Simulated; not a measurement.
# Sr_Hf in HfO2 (P2_1/c), charge +1, part 2 of 2

Wanted: the geometry of Sr_Hf at charge +1 in HfO2 (P2_1/c), and the states that it brings. We take a cell of 96 host atoms with 1 Hf taken out and 1 Sr put in.

Plane-wave PAW DFT, r2SCAN; relaxation and single points of a defect supercell at fixed charge in a uniform background.

So far: The structure; Relaxation, r2SCAN.

## 3. Levels and charges at this geometry

Level of this step: plane-wave PAW DFT, r2SCAN; single point of a charged defect supercell on the structure relaxed with r2SCAN; PAW set soft_1.

The relaxed structure is kept and the sampling changed to a 2×2×2 shifted mesh. This run also reports how far each state near the gap is spread, and the spin density at the nuclei.

The sampling is now a 2×2×2 shifted mesh.

qp1_M3.point/input.yaml reads:

```yaml
crystal:
  checkpoint: "../qp1_M3.relax.run"
  host: checkpoint
total_charge: 1
basis:
  ecutwfc: 500
  xc_grid: 2
hamiltonian:
  xc: r2scan
  pseudopotentials: { kind: paw, paw: { folder: soft_1 } }
kpoints:
  mp_grid: { grid: [2, 2, 2], shift: [0.5, 0.5, 0.5] }
magnetization:
  spin_polarized: true
  initial_magnetization: 3
  spin_locking: { lock_magnetization: hard }
scf:
  occupations: { method: fermi_dirac, width: 0.01 }
  max_iter: 60
output:
  forces: true
  eigenvalues: true
  charged_corrections:
    epsilon: [[5.04, 0.0, 0.14], [0.0, 5.07, 0.0], [0.14, 0.0, 4.75]]
    static_epsilon: [[20.65, 0.0, 1.35], [0.0, 18.84, 0.0], [1.35, 0.0, 15.26]]
    defect_position: [0.638089, 0.520914, 0.604131]
  eigenstates: { localisation: true }
  populations: true
  efg: {}
checkpoint:
  read: "../qp1_M3.relax.run"
  write: "../qp1_M3.point.run"
  compress: false
  write_wavefunctions: false
  write_every: 100000
```

Command:

```sh
$ dft run input.yaml --threads 5 --pin off --max-ram 37683MiB --backend cuda --events-out ev --progress --plain --runs-dir out
```

Numbers of over 12 decimals in the logs are rounded to 6 here.

Output:

```text
[...]
crystal.checkpoint: the structure is that of <dir>, a `relax` run, at its step 12: its result, under r2scan at a charge of 1 e; 96 atoms read, 0 with a starting moment; crystal.structure_sha256 for this input is
Sr, Hf: output.efg is read without spin–orbit coupling, which moves field gradients at and beside such atoms by some per cent and up to a factor of two; PAW files take it under magnetization.noncollinear and magnetization.spin_orbit
[...]
concurrent solve slots: 4 of 5 are kept, ahead of what memory takes: no pass of the eigensolver takes more rounds on 4
[...]
GPU FFT provider: cuFFT
GPU libraries: cuBLAS 13.8.2, cuFFT 12.4.0, cuSOLVER 12.3.4
Crystal: 96 atoms, lattice volume = 1107.655 Å³
Basis set: ecut = 500 eV, 28081 PW (Γ), exchange–correlation on 150×160×160 points (8 copies of the dense FFT grid, shifted against one another)
Bands: 722, of which v1, the nominal top of the filled ones, is band 600 counted from 1 (599 counted from 0)
Symmetry: 1 space group operations
[...]
k-points: 4 of 8 (time reversal used)
[...]
Stability of the state it starts from, as read at its close in the collinear treatment: not read, because the mixer in use, unlike msr1, does not test its closes by its own steps (another_mixer); its run was given moments
Starting moments: Σ|m| = 3 μB on 96 of 96 sites; this step starts from the density that it was given
[...]
GPU buffer pool allocated for 480000 grid points (all kernels)
[...]
SCF iter   9: F=-527894.512449 eV  HF=-527894.512449 eV  |F-HF|=3.03e-9  |Δ(HF+E_count)|=   1.12e-7  Δρ=1.98e-6 (↑1.33e-6 ↓1.98e-6)  dr2=7.04e-8  dr2_τ=1.29e-9  dr2_m=3.97e-9  M=3.000 μB ∫|m|=3.602 μB  ethr=8.34e-12  ⟨swp⟩=4.6  Hψ=16053  notcnv=0
SCF 1 converged in 9 iterations: F = -527894.512449 eV  dr2 = 7.04e-8
[...]
some or all of what a close reads of its open shells is tried by no SCF: some or all of their fillings by name were not asked, since the model of its bands would take too long in so large a cell. [...]
this state was not tested for a lower state beside it, because the mixer in use, unlike msr1, does not test its closes by its own steps (another_mixer; see scf.mixing.algorithm and scf.lower_state_search)
SCF converged after 9 iterations
Magnetization: 3.0000 μB (601.0000 up, 598.0000 down)
Absolute magnetization: 3.6124 μB (∫|ρ↑−ρ↓|, with the PAW one-centre terms)
[...]
Per-site moments (μB) at R_I (Å): [(0.000943686, 0.841156), (-0.00405531, 0.813514), (-0.000134686, 0.841074), [... 93 left out ...]
Free energy (F): -527894.512449 eV
[...]
Internal energy: -527894.512237 eV  (E = F + TS)
E sigma→0 (E₀):  -527894.512343 eV
Entropy (-TS):   -0.000211 eV (-0.002 meV/atom)
Fermi energy:    12.427656 (↑ 14.797645, ↓ 12.426946) eV
[...]
--- Forces (eV/Å), atoms counted from 1 ---
  atom   1  Hf     0.00495678    -0.00358940     0.00534578
  atom   2  Hf    -0.01312921    -0.00893757    -0.00167446
  [... 19 atoms left out ...]
  atom  22  O      0.01673259     0.00168368     0.00451833
  [... 30 atoms left out ...]
  atom  53  O     -0.00037145     0.00139054    -0.00323526
  [... 14 atoms left out ...]
  atom  68  O      0.00869318     0.00551887     0.00316076
  [... 4 atoms left out ...]
  atom  73  Hf     0.00053725     0.00609085    -0.01149812
  [... 10 atoms left out ...]
  atom  84  O      0.00622613     0.00537080     0.00496370
  [... 2 atoms left out ...]
  atom  87  Hf     0.00734439     0.01048930     0.00893838
  atom  88  Sr    -0.00906038    -0.00176494     0.00489315
  [... 1 atom left out ...]
  atom  90  O     -0.00264410     0.00494810    -0.01674318
  atom  91  O      0.00215281    -0.00325808     0.00052175
  [... 1 atom left out ...]
  atom  93  O     -0.00569948    -0.00164306    -0.00336316
  [... 3 atoms left out ...]
  max |Σ_I F_I| component: 2.82e-3 eV/Å
--- PAW observables at the nuclei: V_zz in 10²¹ V/m², potentials from the cell's mean, atoms counted from 1 ---
  [... 42 lines on atoms farther from the defect left out ...]
  atom  22  O  V_zz =   +12.803417   η = 0.3088   by run symmetry: allowed
            electrostatic potential = -629.329515 V   contact ρ = 2157.836734 e/Å³   contact ρ_s (e/Å³): all electrons +0.713703, valence +1.618076
  [... 60 lines on atoms farther from the defect left out ...]
  atom  53  O  V_zz =    -1.250002   η = 0.8578   by run symmetry: allowed
[...]
atom  68  O  V_zz =    -2.907098   η = 0.1968   by run symmetry: allowed
[...]
atom  73  Hf V_zz =   +18.621328   η = 0.0843   by run symmetry: allowed
[...]
atom  84  O  V_zz =    -2.176389   η = 0.9394   by run symmetry: allowed
[...]
atom  87  Hf V_zz =    -8.848717   η = 0.5928   by run symmetry: allowed
[...]
atom  88  Sr V_zz =    -8.942627   η = 0.7311   by run symmetry: allowed
[...]
atom  90  O  V_zz =    -3.400517   η = 0.2002   by run symmetry: allowed
[...]
atom  91  O  V_zz =    -1.606564   η = 0.1333   by run symmetry: allowed
[...]
atom  93  O  V_zz =   +16.216213   η = 0.1613   by run symmetry: allowed
[...]
F Makov-Payne    = n/a  (the rows are of the electrons' constant alone; dft place-levels tells what screens the charge)
[...]
--- Band table (eV; the first three rows and the last of 8) ---
[...]
[... further k-points left out ...]
--- Löwdin populations: 96 sites ---
  site symbol       q [e]    m [muB]
     0     Hf     24.4903    -0.0069
     1     Hf     24.5362    -0.0250
  [... 19 atoms left out ...]
    21      O      6.6149     0.5410
  [... 30 atoms left out ...]
    52      O      6.7737     0.0124
  [... 14 atoms left out ...]
    67      O      6.7876     0.0124
  [... 4 atoms left out ...]
    72     Hf     24.5045    -0.0020
  [... 10 atoms left out ...]
    83      O      6.7402     0.0126
  [... 2 atoms left out ...]
    86     Hf     24.4803    -0.0102
    87     Sr      8.2092     0.0176
  [... 1 atom left out ...]
    89      O      6.7770     0.0133
    90      O      6.7727     0.0191
  [... 1 atom left out ...]
    92      O      6.5806     0.6265
  [... 3 atoms left out ...]
  spilling = 0.002800 (of n_electrons = 1199.000000)
```

Elapsed: 42 s, on 1 × NVIDIA H100 80GB HBM3 with 5 threads of AMD EPYC 7R13 (Zen 3), shared host; peak memory 5.2 GiB; 3 min of CPU time.

Under r2SCAN at a 2×2×2 shifted mesh the largest force component on this structure is 0.02 eV/Å.

From eigenstates.tsv, first k-point; energies on the run's zero. The participation number counts the atoms that a state is spread over, of 96; bands count from 0.

```tsv
spin	band	energy (eV)	occupation	participation	largest share on	share
down	592	12.075	1.00	41.5	O72	0.06
down	593	12.093	1.00	38.5	O95	0.07
down	594	12.122	1.00	40.6	O84	0.06
down	595	12.166	1.00	36.0	O84	0.07
down	596	12.258	1.00	20.3	O71	0.14
down	597	12.361	1.00	13.9	O84	0.14
down	598	12.488	0.00	18.5	O71	0.11
down	599	13.002	0.00	3.1	O93	0.52
down	600	13.364	0.00	3.1	O22	0.45
down	601	17.321	0.00	58.5	Hf14	0.04
down	602	17.375	0.00	49.5	Hf26	0.04
up	595	12.006	1.00	43.1	O91	0.06
up	596	12.036	1.00	34.2	O72	0.09
up	597	12.087	1.00	35.7	O47	0.08
up	598	12.158	1.00	12.5	O84	0.24
up	599	12.229	1.00	24.7	O36	0.07
up	600	12.342	1.00	13.7	O84	0.14
up	601	17.318	0.00	58.5	Hf14	0.04
up	602	17.366	0.00	48.9	Hf74	0.04
up	603	17.531	0.00	53.9	Hf75	0.04
up	604	17.628	0.00	54.4	Hf51	0.05
up	605	17.644	0.00	49.6	Hf3	0.06
```

Under r2SCAN at the first k-point of a 2×2×2 shifted mesh, the highest filled state is spin down, spread over 14 of 96 atoms, and the lowest empty one, 0.13 eV above it, is spin down, spread over 19 of 96 atoms.

Löwdin populations of the atoms near the centre, and their excess over far atoms of the same element, which can also hold differences between inequivalent host sites (the log counts sites from 0):

```tsv
atom	distance from the centre (Å)	electrons	excess
Sr88	0.18	8.209	-
O93	2.30	6.581	-0.110
O91	2.30	6.773	0.082
O84	2.36	6.740	0.049
O90	2.38	6.777	0.086
O68	2.40	6.788	0.097
O53	2.41	6.774	0.083
O22	2.49	6.615	-0.076
```

The largest moments in the atoms' spheres: O93 0.54, O22 0.48, O5 0.38, O46 0.27, O71 0.12, O70 0.08 μB.

Contact couplings A = (2/3) μ0 ge μB gN μN ρs / (2S h), for each element's most abundant magnetic isotope:

```tsv
atom	isotope	distance from the centre (Å)	contact spin density (e/Å³)	A (MHz)
O5	17O	4.54	0.875	-26.2
O93	17O	2.30	0.756	-22.7
O22	17O	2.49	0.714	-21.4
O46	17O	4.47	0.444	-13.3
Sr88	87Sr	0.18	1.09	-10.5
Hf39	177Hf	4.02	-0.911	-8.2
Hf15	177Hf	4.05	-0.792	-7.1
Hf2	177Hf	3.41	-0.715	-6.4
Hf40	177Hf	5.07	-0.488	-4.4
Hf85	177Hf	3.48	-0.471	-4.2
```

From the caveats of place-levels on the r2SCAN run of this state at a 2×2×2 shifted mesh, each cut to its opening words:

- charge +1 (3 μB): it parts from the run at its places by a charge that spreads by about 2.6 Å along one vector (1.8 Å or more is wide), by its potential at epsilon [[5.04, 0, [...]
- charge +1 (3 μB): a band-filling correction moves a carrier to the host's band edge, which changes its energy by -0.013 eV
- charge +1 (3 μB): its displacements don't fall off away from the defect: farther atoms stand 0.033 Å off the host's places
- charge +1 (3 μB): flagged: stability check not made

## 4. Summary of results

| Property | Result |
| --- | --- |
| charge | +1 |
| total moment | 3.00 μB, locked in the input |
| energy gained in the first finished relaxation of this state as set up | 4.72 eV, from the randomly displaced start |
| largest displacement from the ideal sites | 0.52 Å |
| neighbours of Sr88 | O 2.32, O 2.34, O 2.34, O 2.41, O 2.41, O 2.47, O 2.47 Å |
| move of Sr88 off its site | 0.18 Å |
| highest filled state at the first k-point | spin down, spread over 14 of 96 atoms |
| lowest empty state at the first k-point | 0.13 eV above it, spin down, spread over 19 of 96 atoms |
| largest moment in an atom's sphere | 0.54 μB on O93 |

**Reading.** At charge +1 the cell relaxes by 4.72 eV from its start (a figure that depends in part on that start) in its first finished relaxation; after the last one (r2SCAN) atoms stand up to 0.52 Å from the ideal sites; at the first k-point the highest filled state is spread over 14 of 96 atoms and the lowest empty one lies 0.13 eV above it. place-levels (r2SCAN) holds charge +1 at 3 μB (lowest) and 1 μB (0.00 eV over the lowest), and puts (+1/0) at -0.04 eV (with band filling) above the valence top, with a gap of 4.60 eV. The energy fell by 4.720 eV from the randomly displaced start; against the sites as typed, O22 ends farthest off, by 0.52 Å, once the mean shift is taken out. Against a neutral run at the same places, place-levels reads the difference in charge as wide (2.62 Å where it is widest against the cell, wide from 1.79 Å); the carrier so read can be that of either run. Under r2SCAN at a 2×2×2 shifted mesh, the place-levels run that reads this state adds a band-filling term of -0.01 eV, which it does where it finds carriers beyond a band edge of the host. Keep in mind: r2SCAN makes the gap too small and tends to spread out bound carriers; spin–orbit coupling, which can matter with heavy atoms, is left out.

[Logs are printed without paths, hosts, clocks, repeated set-up lines and the standing remarks that a program may print on its own settings, such as how far it seeks lower states.]

[Hosts, paths, dates, database ids (printed as entryN), source tags and the programs' standing remarks are cut or masked in the printed files.]

[A defect's name tells the site on which it was built; relaxed atoms can leave that site.]

[For some hosts the program warned that the k-mesh of the response run may be too coarse for force constants and the static dielectric constant; such warnings are not shown here.]
